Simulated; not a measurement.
**Hf_Zn in ZnO (P6_3mc), charge 0**

Aim: the structure, spin and electronic states of Hf_Zn in ZnO (P6_3mc) with charge 0. The model is a cell of 72 host atoms with 1 Zn taken out and 1 Hf put in.

Calculated with an electronic-structure code; plane-wave PAW DFT, r2SCAN; relaxation and single points of a defect supercell.

## Step 1: Starting point

The cell holds 72 atoms: 35 Zn, 36 O and 1 Hf. Cell: a = 9.705 Å, b = 9.705 Å, c = 10.424 Å, α = 90.0°, β = 90.0°, γ = 120.0°. It derives from ZnO (space group P6_3mc). Nearest the centre at fractional (0.444, 0.556, 0.500): Hf38 at 0.00 Å, O11 at 1.97 Å, O43 at 1.97 Å, O35 at 1.97 Å, O40 at 1.98 Å, Zn9 at 3.21 Å, Zn41 at 3.21 Å, Zn13 at 3.21 Å.

Structure file:

```xyz
72
Lattice="9.7047 0.0000 0.0000 -4.8523 8.4045 0.0000 0.0000 0.0000 10.4244" Properties=species:S:1:pos:R:3 pbc="T T T"
Zn    1.6174    0.9338    2.6083
Zn    0.0000    1.8677    0.0022
O     1.6174    0.9338    4.5862
O     0.0000    1.8677    1.9801
Zn    1.6174    0.9338    7.8205
Zn    0.0000    1.8677    5.2144
O     1.6174    0.9338    9.7984
O     0.0000    1.8677    7.1923
Zn    0.0000    3.7353    2.6083
Zn   -1.6174    4.6692    0.0022
O     0.0000    3.7353    4.5862
O    -1.6174    4.6692    1.9801
Zn    0.0000    3.7353    7.8205
Zn   -1.6174    4.6692    5.2144
O     0.0000    3.7353    9.7984
O    -1.6174    4.6692    7.1923
Zn   -1.6174    6.5368    2.6083
Zn   -3.2349    7.4707    0.0022
O    -1.6174    6.5368    4.5862
O    -3.2349    7.4707    1.9801
Zn   -1.6174    6.5368    7.8205
Zn   -3.2349    7.4707    5.2144
O    -1.6174    6.5368    9.7984
O    -3.2349    7.4707    7.1923
Zn    4.8523    0.9338    2.6083
Zn    3.2349    1.8677    0.0022
O     4.8523    0.9338    4.5862
O     3.2349    1.8677    1.9801
Zn    4.8523    0.9338    7.8205
Zn    3.2349    1.8677    5.2144
O     4.8523    0.9338    9.7984
O     3.2349    1.8677    7.1923
Zn    3.2349    3.7353    2.6083
Zn    1.6174    4.6692    0.0022
O     3.2349    3.7353    4.5862
O     1.6174    4.6692    1.9801
Zn    3.2349    3.7353    7.8205
Hf    1.6174    4.6692    5.2144
O     3.2349    3.7353    9.7984
O     1.6174    4.6692    7.1923
Zn    1.6174    6.5368    2.6083
Zn    0.0000    7.4707    0.0022
O     1.6174    6.5368    4.5862
O     0.0000    7.4707    1.9801
Zn    1.6174    6.5368    7.8205
Zn    0.0000    7.4707    5.2144
O     1.6174    6.5368    9.7984
O     0.0000    7.4707    7.1923
Zn    8.0872    0.9338    2.6083
Zn    6.4698    1.8677    0.0022
O     8.0872    0.9338    4.5862
O     6.4698    1.8677    1.9801
Zn    8.0872    0.9338    7.8205
Zn    6.4698    1.8677    5.2144
O     8.0872    0.9338    9.7984
O     6.4698    1.8677    7.1923
Zn    6.4698    3.7353    2.6083
Zn    4.8523    4.6692    0.0022
O     6.4698    3.7353    4.5862
O     4.8523    4.6692    1.9801
Zn    6.4698    3.7353    7.8205
Zn    4.8523    4.6692    5.2144
O     6.4698    3.7353    9.7984
O     4.8523    4.6692    7.1923
Zn    4.8523    6.5368    2.6083
Zn    3.2349    7.4707    0.0022
O     4.8523    6.5368    4.5862
O     3.2349    7.4707    1.9801
Zn    4.8523    6.5368    7.8205
Zn    3.2349    7.4707    5.2144
O     4.8523    6.5368    9.7984
O     3.2349    7.4707    7.1923
```

Screening for the image-charge correction: ε∞ = (5.30, 5.30, 5.34), ε0 = (10.07, 10.07, 10.93), from a response run on this crystal (DFPT, PBEsol) at that run's own cell.

The cell's shortest repeat is 9.7 Å.

Spin is on, and the cell's moment is fixed at 2 μB.

## Step 2: Relaxing the atoms, r2SCAN

Random displacements of about 0.05 Å break the site symmetry at the start, so that the relaxation can reach a distorted minimum if there is one. Forces are taken at one point at (¼, ¼, ¼). The moment is locked at 2 μB to get this spin state; other moments, where tried, are runs of their own.

Contents of q0_M2.relax/input.yaml:

```yaml
crystal:
  lattice:
    - [3.23489549, 0.0, 0.0]
    - [-1.61744775, 2.80150168, 0.0]
    - [0.0, 0.0, 5.2122085]
  atoms:
    - { symbol: Zn, position: [0.66666667, 0.33333333, 0.50041752] }
    - { symbol: Zn, position: [0.33333333, 0.66666667, 0.00041752] }
    - { symbol: O, position: [0.66666667, 0.33333333, 0.87989248] }
    - { symbol: O, position: [0.33333333, 0.66666667, 0.37989248] }
  supercell: [3, 3, 2]
  defects: [{ substitution: { at: 37, symbol: Hf } }]
basis:
  ecutwfc: 500
  xc_grid: 2
hamiltonian:
  xc: r2scan
  pseudopotentials: { kind: paw, paw: { folder: soft_1 } }
kpoints:
  mp_grid: { grid: [1, 1, 1], shift: [0.25, 0.25, 0.25] }
magnetization:
  spin_polarized: true
  initial_magnetization: 2
  spin_locking: { lock_magnetization: hard }
scf:
  occupations: { method: fixed }
  max_iter: 60
output:
  forces: true
  charged_corrections: { epsilon: [5.3, 5.3, 5.34], static_epsilon: [10.07, 10.07, 10.93] }
relax:
  f_tol: 0.02
  max_steps: 80
  random_displacement: { amplitude: 0.05, seed: 8322 }
checkpoint:
  write: "../q0_M2.relax.run"
  compress: false
  write_wavefunctions: true
  write_every: 100000
```

Launch:

```
$ dft run input.yaml --threads 4 --pin off --max-ram 15073MiB --backend cpu --events-out ev --progress --plain --runs-dir out
```

Numbers of over 12 decimals in the logs are rounded to 6 here.

The program printed:

```text
[... repeated set-up lines and file paths are left out, and long positions are rounded to six places ...]
Warning: This run holds its total moment fixed (magnetization.spin_locking.lock_magnetization: hard) and mixes its density by anderson or broyden (scf.mixing.algorithm, typed or taken by auto). [...]
Engine: dft, aarch64-unknown-linux-gnu
Pseudopotentials: kind: paw
Pseudopotential: Zn, paw, valence charge 12, recommended cutoff 500 eV (meta_gga), soft_1/Zn.paw
Pseudopotential: O, paw, valence charge 6, recommended cutoff 500 eV (meta_gga), soft_1/O.paw
Pseudopotential: Hf, paw, valence charge 26, recommended cutoff 500 eV (meta_gga), soft_1/Hf.paw
Functional definition: r2SCAN
  parameter k0 = 0.174
  parameter k1 = 0.065
  parameter a1 = 4.9479
  exchange = r2scan_x(k0 = k0, k1 = k1, a1 = a1)
  correlation = r2scan_c
Crystal: 72 atoms, lattice volume = 850.248 Å³
Basis set: ecut = 500 eV, 21561 PW (Γ), exchange–correlation on 144×144×160 points (8 copies of the dense FFT grid, shifted against one another)
Bands: 404, of which v1, the nominal top of the filled ones, is band 331 counted from 1 (330 counted from 0)
Symmetry: 1 space group operations
k-points: 1
Non-local potential: Zn, projectors of the file, l = 0: 2, l = 1: 2, l = 2: 3, l = 3: 1
Non-local potential: O, projectors of the file, l = 0: 2, l = 1: 2, l = 2: 1
Non-local potential: Hf, projectors of the file, l = 0: 3, l = 1: 2, l = 2: 2, l = 3: 3
PAW form: soft (Blöchl's): semilocal exchange-correlation on the pseudo side does not see the compensation charge
PAW frozen core: Zn, regenerated for the run's functional (the file was generated under x = pbe(κ = 0.804, μ = 0.219515), c = pbe(β = 0.066725))
PAW frozen core: O, regenerated for the run's functional (the file was generated under x = pbe(κ = 0.804, μ = 0.219515), c = pbe(β = 0.066725))
PAW frozen core: Hf, regenerated for the run's functional (the file was generated under x = pbe(κ = 0.804, μ = 0.219515), c = pbe(β = 0.066725))
PAW one-centre angular grid: Zn, 590 points (default); XC on 160 Gauss nodes
PAW one-centre angular grid: O, 302 points (default); XC on 160 Gauss nodes
PAW one-centre angular grid: Hf, 974 points (default); XC on 224 Gauss nodes
Initial density: superposition of atomic densities (chi_scale 0.1, normalization cell, long waves kept (reshape's long-wave potential 0.40 eV rms))
Starting moments: Σ|m| = 2 μB on 72 of 72 sites
Initial wavefunctions: pseudopotential atomic-orbital guess
Functional: x = r2scan, c = r2scan; τ floored in thin density (d = 2e-4 eV/Å³)
SCF iter   1: F=—  HF=-152649.075088 eV  |F-HF|=—  |Δ(HF+E_count)|=         —  Δρ=6.43e-2 (↑6.43e-2 ↓6.35e-2)  dr2=1.10e2  dr2_τ=9.66e-1  dr2_m=7.36e-1  M=2.000 μB ∫|m|=2.183 μB  β_m=1.20  ethr=3.10e-3  ⟨swp⟩=5.0  Hψ=2918  notcnv=0  defer=136
preconditioner: auto → Resta (q_TF=auto, 2.617 Å⁻¹)  ε∞=6.0  [insulator: Δε(μ)=1.091 eV  Ē_g=14.608 eV  n_scr=242 (ndim 8)  ℏωp=32.6 eV  f_vac=0.000  ε∞_Penn≈6.0]
spin=Collinear: Resta preconditioning applied to the charge; magnetization (m = ρ↑ − ρ↓) channel mixes plain (no charge-response kernel on spin).
SCF iter   2: F=—  HF=-152628.611129 eV  |F-HF|=—  |Δ(HF+E_count)|=    2.05e1  Δρ=3.41e-2 (↑3.39e-2 ↓3.41e-2)  dr2=3.77e1  dr2_τ=1.60e-1  dr2_m=3.29e-2  M=2.000 μB ∫|m|=2.233 μB  β_m=1.20  ethr=3.10e-3  ⟨swp⟩=3.0  Hψ=1565  notcnv=0  defer=141  κ⁻¹=1.0e0(r=1)
SCF iter   3: F=—  HF=-152624.666989 eV  |F-HF|=—  |Δ(HF+E_count)|=    3.94e0  Δρ=1.73e-2 (↑1.73e-2 ↓1.09e-2)  dr2=4.92e0  dr2_τ=1.86e-1  dr2_m=6.95e-1  M=2.000 μB ∫|m|=2.171 μB  β_m=1.20  ethr=3.10e-3  ⟨swp⟩=2.0  Hψ=1560  notcnv=0  defer=138  κ⁻¹=8.4e-2(r=2)
SCF iter   4: F=—  HF=-152625.446248 eV  |F-HF|=—  |Δ(HF+E_count)|=   7.79e-1  Δρ=9.86e-3 (↑9.86e-3 ↓8.98e-3)  dr2=3.15e0  dr2_τ=2.18e-2  dr2_m=1.86e-2  M=2.000 μB ∫|m|=2.075 μB  β_m=1.20  ethr=7.43e-4  ⟨swp⟩=2.0  Hψ=1445  notcnv=0  defer=142  κ⁻¹=1.2e-2(r=3)
SCF iter   5: F=—  HF=-152625.291143 eV  |F-HF|=—  |Δ(HF+E_count)|=   1.55e-1  Δρ=6.38e-3 (↑6.38e-3 ↓4.89e-3)  dr2=1.02e0  dr2_τ=9.29e-3  dr2_m=3.79e-2  M=2.000 μB ∫|m|=2.092 μB  β_m=1.20  ethr=4.76e-4  ⟨swp⟩=2.0  Hψ=1338  notcnv=0  defer=142  κ⁻¹=5.7e-3(r=4)
SCF iter   6: F=—  HF=-152625.476534 eV  |F-HF|=—  |Δ(HF+E_count)|=   1.85e-1  Δρ=2.83e-3 (↑2.83e-3 ↓2.78e-3)  dr2=1.48e-1  dr2_τ=1.90e-3  dr2_m=4.82e-4  M=2.000 μB ∫|m|=2.097 μB  β_m=1.20  ethr=1.54e-4  ⟨swp⟩=2.5  Hψ=1447  notcnv=0  defer=142  κ⁻¹=7.7e-4(r=5)
SCF iter   7: F=—  HF=-152625.539620 eV  |F-HF|=—  |Δ(HF+E_count)|=   6.31e-2  Δρ=1.71e-3 (↑1.69e-3 ↓1.71e-3)  dr2=5.48e-2  dr2_τ=5.67e-4  dr2_m=1.36e-4  M=2.000 μB ∫|m|=2.094 μB  β_m=1.20  ethr=2.23e-5  ⟨swp⟩=2.5  Hψ=1452  notcnv=0  defer=142  κ⁻¹=2.4e-4(r=6)
SCF iter   8: F=—  HF=-152625.552805 eV  |F-HF|=—  |Δ(HF+E_count)|=   1.32e-2  Δρ=7.82e-4 (↑7.82e-4 ↓5.26e-4)  dr2=1.97e-2  dr2_τ=2.32e-4  dr2_m=7.62e-4  M=2.000 μB ∫|m|=2.101 μB  β_m=1.20  ethr=8.28e-6  ⟨swp⟩=3.5  Hψ=1346  notcnv=0  defer=142  κ⁻¹=2.5e-5(r=7)
SCF iter   9: F=—  HF=-152625.550903 eV  |F-HF|=—  |Δ(HF+E_count)|=   1.90e-3  Δρ=3.05e-4 (↑3.05e-4 ↓2.47e-4)  dr2=2.50e-3  dr2_τ=4.97e-5  dr2_m=7.45e-5  M=2.000 μB ∫|m|=2.098 μB  β_m=1.20  ethr=2.97e-6  ⟨swp⟩=2.5  Hψ=1342  notcnv=0  defer=142  κ⁻¹=1.1e-5(r=8)
SCF iter  10: F=—  HF=-152625.552279 eV  |F-HF|=—  |Δ(HF+E_count)|=   1.38e-3  Δρ=1.91e-4 (↑1.91e-4 ↓1.80e-4)  dr2=5.28e-4  dr2_τ=6.13e-6  dr2_m=1.14e-5  M=2.000 μB ∫|m|=2.095 μB  β_m=1.20  ethr=3.78e-7  ⟨swp⟩=2.0  Hψ=1372  notcnv=0  defer=142  κ⁻¹=5.3e-6(r=8)
SCF iter  11: F=—  HF=-152625.552726 eV  |F-HF|=—  |Δ(HF+E_count)|=   4.47e-4  Δρ=1.16e-4 (↑1.16e-4 ↓1.08e-4)  dr2=2.03e-4  dr2_τ=2.50e-6  dr2_m=2.37e-6  M=2.000 μB ∫|m|=2.095 μB  β_m=1.20  ethr=7.98e-8  ⟨swp⟩=2.0  Hψ=1060  notcnv=0  defer=142  κ⁻¹=2.5e-5(r=8)
SCF iter  12: F=—  HF=-152625.553073 eV  |F-HF|=—  |Δ(HF+E_count)|=   3.47e-4  Δρ=5.16e-5 (↑5.10e-5 ↓5.16e-5)  dr2=4.89e-5  dr2_τ=6.80e-7  dr2_m=3.55e-7  M=2.000 μB ∫|m|=2.095 μB  β_m=1.20  ethr=3.06e-8  ⟨swp⟩=2.0  Hψ=1331  notcnv=0  defer=142  κ⁻¹=8.9e-6(r=8)
SCF iter  13: F=—  HF=-152625.553125 eV  |F-HF|=—  |Δ(HF+E_count)|=   5.19e-5  Δρ=2.16e-5 (↑1.98e-5 ↓2.16e-5)  dr2=1.26e-5  dr2_τ=1.73e-7  dr2_m=1.03e-7  M=2.000 μB ∫|m|=2.095 μB  β_m=1.20  ethr=7.39e-9  ⟨swp⟩=2.0  Hψ=1334  notcnv=0  defer=142  κ⁻¹=6.0e-6(r=8)
SCF iter  14: F=-152625.553119 eV  HF=-152625.553120 eV  |F-HF|=1.22e-6  |Δ(HF+E_count)|=   5.06e-6  Δρ=1.08e-5 (↑1.08e-5 ↓1.08e-5)  dr2=3.34e-6  dr2_τ=3.07e-8  dr2_m=2.02e-8  M=2.000 μB ∫|m|=2.094 μB  ethr=1.51e-9  ⟨swp⟩=3.5  Hψ=2140  notcnv=0
SCF 1 converged in 14 iterations: F = -152625.553119 eV  dr2 = 3.34e-6
[...]
relax step   5: F+E_penalty+E_count = -152627.30900908 eV  Δ(F+E_penalty+E_count) = -1.122e-2 eV  max|allowed force component| = 1.301e-1 eV/Å  Δτ_max = 0.0381 Å  (9 SCF iters, dr2 threshold 2.44e-6 eV, accepted)
relax step   6: F+E_penalty+E_count = -152627.32036401 eV  Δ(F+E_penalty+E_count) = -1.135e-2 eV  max|allowed force component| = 2.126e-2 eV/Å  Δτ_max = 0.0165 Å  (7 SCF iters, dr2 threshold 7.73e-6 eV, accepted)
SCF iter   1: F=—  HF=-152627.319592 eV  |F-HF|=—  |Δ(HF+E_count)|=         —  Δρ=1.28e-4 (↑1.17e-4 ↓1.28e-4)  dr2=2.77e-4  dr2_τ=3.67e-4  dr2_m=9.05e-7  M=2.000 μB ∫|m|=2.086 μB  β_m=1.20  ethr=5.43e-7  ⟨swp⟩=4.0  Hψ=1840  notcnv=0  defer=142
SCF iter   2: F=—  HF=-152627.319893 eV  |F-HF|=—  |Δ(HF+E_count)|=   3.01e-4  Δρ=8.36e-5 (↑8.36e-5 ↓8.19e-5)  dr2=1.09e-4  dr2_τ=8.48e-7  dr2_m=3.56e-8  M=2.000 μB ∫|m|=2.086 μB  β_m=1.20  ethr=4.19e-8  ⟨swp⟩=2.0  Hψ=1535  notcnv=0  defer=141  κ⁻¹=1.0e0(r=1)
SCF iter   3: F=—  HF=-152627.319875 eV  |F-HF|=—  |Δ(HF+E_count)|=   1.83e-5  Δρ=4.61e-5 (↑4.41e-5 ↓4.61e-5)  dr2=3.10e-5  dr2_τ=2.53e-7  dr2_m=2.83e-8  M=2.000 μB ∫|m|=2.086 μB  β_m=1.20  ethr=1.64e-8  ⟨swp⟩=2.0  Hψ=1047  notcnv=0  defer=138  κ⁻¹=6.0e-2(r=2)
SCF iter   4: F=—  HF=-152627.320593 eV  |F-HF|=—  |Δ(HF+E_count)|=   7.18e-4  Δρ=1.38e-5 (↑1.38e-5 ↓1.26e-5)  dr2=2.90e-6  dr2_τ=3.19e-8  dr2_m=1.21e-8  M=2.000 μB ∫|m|=2.086 μB  β_m=1.20  ethr=4.69e-9  ⟨swp⟩=2.5  Hψ=1276  notcnv=0  defer=138  κ⁻¹=2.8e-3(r=3)
SCF iter   5: F=—  HF=-152627.320594 eV  |F-HF|=—  |Δ(HF+E_count)|=   8.24e-7  Δρ=7.19e-6 (↑6.52e-6 ↓7.19e-6)  dr2=9.28e-7  dr2_τ=8.56e-9  dr2_m=8.34e-9  M=2.000 μB ∫|m|=2.086 μB  β_m=1.20  ethr=4.37e-10  ⟨swp⟩=2.0  Hψ=1301  notcnv=0  defer=138  κ⁻¹=8.0e-4(r=4)
SCF iter   6: F=—  HF=-152627.320594 eV  |F-HF|=—  |Δ(HF+E_count)|=   2.45e-7  Δρ=3.00e-6 (↑3.00e-6 ↓2.89e-6)  dr2=2.64e-7  dr2_τ=1.91e-9  dr2_m=2.03e-9  M=2.000 μB ∫|m|=2.086 μB  β_m=1.20  ethr=1.40e-10  ⟨swp⟩=2.0  Hψ=1043  notcnv=0  defer=138  κ⁻¹=2.6e-4(r=5)
SCF iter   7: F=-152627.320594 eV  HF=-152627.320594 eV  |F-HF|=5.76e-9  |Δ(HF+E_count)|=   1.26e-8  Δρ=1.17e-6 (↑1.16e-6 ↓1.17e-6)  dr2=5.90e-8  dr2_τ=3.42e-10  dr2_m=2.36e-10  M=2.000 μB ∫|m|=2.086 μB  ethr=1.51e-11  ⟨swp⟩=4.0  Hψ=2476  notcnv=0
SCF 7 converged in 7 iterations: F = -152627.320594 eV  dr2 = 5.90e-8
relax step   7: F+E_penalty+E_count = -152627.32059420 eV  Δ(F+E_penalty+E_count) = -2.302e-4 eV  max|allowed force component| = 1.140e-2 eV/Å  Δτ_max = 0.0028 Å  (7 SCF iters, accepted)
NSCF: frozen V_eff on 1 k-points
the band table was solved once a step of the walk had ended and its energy, with any forces and stress, was formed, with the checks that follow a solve (3122 applications of the Hamiltonian). They found nothing against the state; [...]
iter 1 solved again at ethr=8.91e-12 eV; its pass at ethr=3.10e-3 eV (dr2=5.90e-8 eV) is discarded
SCF iter   1: F=—  HF=-152627.320594 eV  |F-HF|=—  |Δ(HF+E_count)|=         —  Δρ=1.17e-6 (↑1.16e-6 ↓1.17e-6)  dr2=5.90e-8  dr2_τ=3.43e-10  dr2_m=2.37e-10  M=2.000 μB ∫|m|=2.086 μB  β_m=1.20  ethr=8.91e-12  ⟨swp⟩=2.0  Hψ=2260  notcnv=0
SCF iter   2: F=-152627.320594 eV  HF=-152627.320594 eV  |F-HF|=5.18e-9  |Δ(HF+E_count)|=   4.60e-9  Δρ=9.38e-7 (↑9.22e-7 ↓9.38e-7)  dr2=3.96e-8  dr2_τ=1.88e-10  dr2_m=1.01e-11  M=2.000 μB ∫|m|=2.086 μB  ethr=8.91e-12  ⟨swp⟩=3.0  Hψ=1637  notcnv=0
SCF 8 converged in 2 iterations: F = -152627.320594 eV  dr2 = 3.96e-8
NSCF: frozen V_eff on 1 k-points
the band table was solved once a step of the walk had ended and its energy, with any forces and stress, was formed, with the checks that follow a solve (2256 applications of the Hamiltonian). They found nothing against the state; [...]
SCF converged after 2 iterations
Stability not checked: this state was not tested for a lower state beside it, because the mixer in use, unlike msr1, does not test its closes by its own steps (another_mixer; see scf.mixing.algorithm and scf.lower_state_search)
Magnetization: 2.0000 μB (332.0000 up, 330.0000 down)
Absolute magnetization: 2.1161 μB (∫|ρ↑−ρ↓|, with the PAW one-centre terms)
Spin contamination: 0.0007 ħ² per cell (⟨S²⟩ above its minimum at these occupations)
Per-site moments (μB) at R_I (Å): [(0.00290189, 0.808433), (0.00399964, 0.810531), (0.024609, 0.803413), [... 69 left out ...]
Free energy (F): -152627.320594 eV
Harris-Foulkes:  -152627.320594 eV  (|F-HF|=5.18e-9)
Internal energy: -152627.320594 eV  (E = F + TS)
E sigma→0 (E₀):  -152627.320594 eV
Fermi energy:    10.212931 (↑ 10.575848, ↓ 7.100848) eV
--- Per-component energies (eV) ---
  E_band       = 736.115375
  E_kinetic    = 11617.754045
  E_local      = -85650.748442  (includes V_loc(G=0)·N_el)
  E_nonlocal   = 31033.546333
  E_hartree    = 33106.083494
  E_xc         = -5233.868821
  E_vxc        = -5725.158301  (∫ρ·V_xc dr)
  E_paw        = -80805.771123  (= ΣΔE_a)
  E_vpaw       = -17086.489525  (= ΣTr[D̂ρ^β])
  E_aug_tail   = 0.011757  (compensation charges beyond the density's cutoff)
  E_vtau       = 335.032826  (kinetic-family band-sum trace: ∫τ·v_τ [+ j·A + Jᵃ·Aᵃ] dr)
  E_ewald      = -56687.107921
  E_core_change = -7.219917  (= ΣΔE_core)
  E_smearing   = -0.000000  (= −TS)
  E_closure    = 0.000000  (closes the sum)
  Σ components = -152627.320594   (vs F -152627.320594, Δ=0.00e0)
--- Forces (eV/Å), atoms counted from 1 ---
  atom   1  Zn     0.00106216     0.00088784     0.00107613
  atom   2  Zn     0.00061137     0.00084989    -0.00399144
  [... 6 atoms left out ...]
  atom   9  Zn    -0.00056347    -0.00104270    -0.00165560
  [... 1 atom left out ...]
  atom  11  O      0.00097497     0.00365483     0.00080539
  [... 1 atom left out ...]
  atom  13  Zn     0.00277918     0.00171338     0.00050695
  [... 19 atoms left out ...]
  atom  33  Zn     0.00243541    -0.00041665     0.00152041
  [... 1 atom left out ...]
  atom  35  O      0.00133789    -0.00291497    -0.00082235
  [... 2 atoms left out ...]
  atom  38  Hf    -0.00156165    -0.00082450    -0.01129126
  [... 1 atom left out ...]
  atom  40  O      0.00064485     0.00117650     0.00626637
  atom  41  Zn     0.00141901     0.00170372     0.00506334
  [... 1 atom left out ...]
  atom  43  O     -0.00309502     0.00068205    -0.00283349
  [... 1 atom left out ...]
  atom  45  Zn    -0.00115289    -0.00464398    -0.00032630
  [... 27 atoms left out ...]
  max |Σ_I F_I| component: 4.90e-3 eV/Å
--- Band table (eV) ---
  k-point 0 ↑: bands = ["-55.8098", "-24.0837", "-24.0809", "-24.0581", [... 396 left out ...] "17.6974", "17.8241", "18.0022", "18.0844"]
  k-point 0 ↓: bands = ["-55.8050", "-24.0757", "-24.0735", "-24.0456", [... 396 left out ...] "17.7650", "17.8883", "18.0673", "18.1525"]
--- Relaxed structure (7 steps of the walk, 7 accepted, 0 SCFs on fresh bases) ---
  F+E_penalty+E_count = -152627.32059420 eV   max|allowed force component| = 1.140e-2 eV/Å
  atoms:
    - { symbol: Zn, position: [0.221009, 0.109614, 0.248436] }
    - { symbol: Zn, position: [0.110024, 0.219758, -0.001932] }
    [... 6 atoms left out ...]
    - { symbol: Zn, position: [0.213724, 0.439534, 0.239627] }
    [... 1 atom left out ...]
    - { symbol: O, position: [0.219186, 0.443780, 0.439290] }
    [... 1 atom left out ...]
    - { symbol: Zn, position: [0.215800, 0.440642, 0.756719] }
    [... 19 atoms left out ...]
    - { symbol: Zn, position: [0.559347, 0.440196, 0.239901] }
    [... 1 atom left out ...]
    - { symbol: O, position: [0.557040, 0.441786, 0.440274] }
    [... 2 atoms left out ...]
    - { symbol: Hf, position: [0.444173, 0.554689, 0.490279] }
    [... 1 atom left out ...]
    - { symbol: O, position: [0.444378, 0.555369, 0.679495] }
    - { symbol: Zn, position: [0.559664, 0.785292, 0.240335] }
    [... 1 atom left out ...]
    - { symbol: O, position: [0.554816, 0.779986, 0.440010] }
    [... 1 atom left out ...]
    - { symbol: Zn, position: [0.558368, 0.783370, 0.756386] }
    [... 27 atoms left out ...]
```

It took 7.6 min on 4 threads of Arm Neoverse V2, shared host; peak memory 5.2 GiB; 30 min of CPU time.

Relaxation path:

| step | energy less that of the first step (eV) | largest force component (eV/Å) |
| --- | --- | --- |
| 1 | 0.0000 | 1.7432 |
| 2 | -1.0072 | 1.0816 |
| 3 | -1.7294 | 0.2812 |
| 4 | -1.7447 | 0.1900 |
| 5 | -1.7559 | 0.1301 |
| 6 | -1.7672 | 0.0213 |
| 7 | -1.7675 | 0.0114 |

The atoms that moved most (Å, from the sites as typed, ahead of the random displacement, the mean shift of all atoms taken out):

| atom | dx | dy | dz | length |
| --- | --- | --- | --- | --- |
| O36 | -0.001 | -0.002 | 0.158 | 0.158 |
| Zn9 | -0.058 | -0.039 | -0.110 | 0.130 |
| Zn33 | 0.058 | -0.033 | -0.107 | 0.127 |
| Zn41 | 0.004 | 0.066 | -0.103 | 0.122 |
| O40 | 0.001 | 0.001 | -0.109 | 0.109 |
| Hf38 | 0.003 | -0.005 | -0.103 | 0.103 |
| Zn6 | -0.026 | -0.094 | 0.015 | 0.098 |
| Zn46 | -0.062 | 0.061 | 0.029 | 0.092 |

The largest force component ends at 0.0114 eV/Å, within the tolerance of 0.02 eV/Å. The energy fell by 1.77 eV, counted from the randomly displaced start.

Neighbours of Hf38 at the end:

| atom | distance (Å) |
| --- | --- |
| O11 | 1.964 |
| O43 | 1.965 |
| O35 | 1.968 |
| O40 | 1.972 |
| O36 | 2.973 |
| Zn33 | 3.246 |
| Zn41 | 3.247 |
| Zn9 | 3.252 |
| Zn30 | 3.312 |
| Zn62 | 3.312 |

(Continued in part 2 of 2.)

[Logs are printed without paths, hosts, clocks, repeated set-up lines and the standing remarks that a program may print on its own settings, such as how far it seeks lower states.]

[Hosts, paths, dates, database ids (printed as entryN), source tags and the programs' standing remarks are cut or masked in the printed files.]

[A defect's name tells the site on which it was built; relaxed atoms can leave that site.]

[For some hosts the program warned that the k-mesh of the response run may be too coarse for force constants and the static dielectric constant; such warnings are not shown here.]
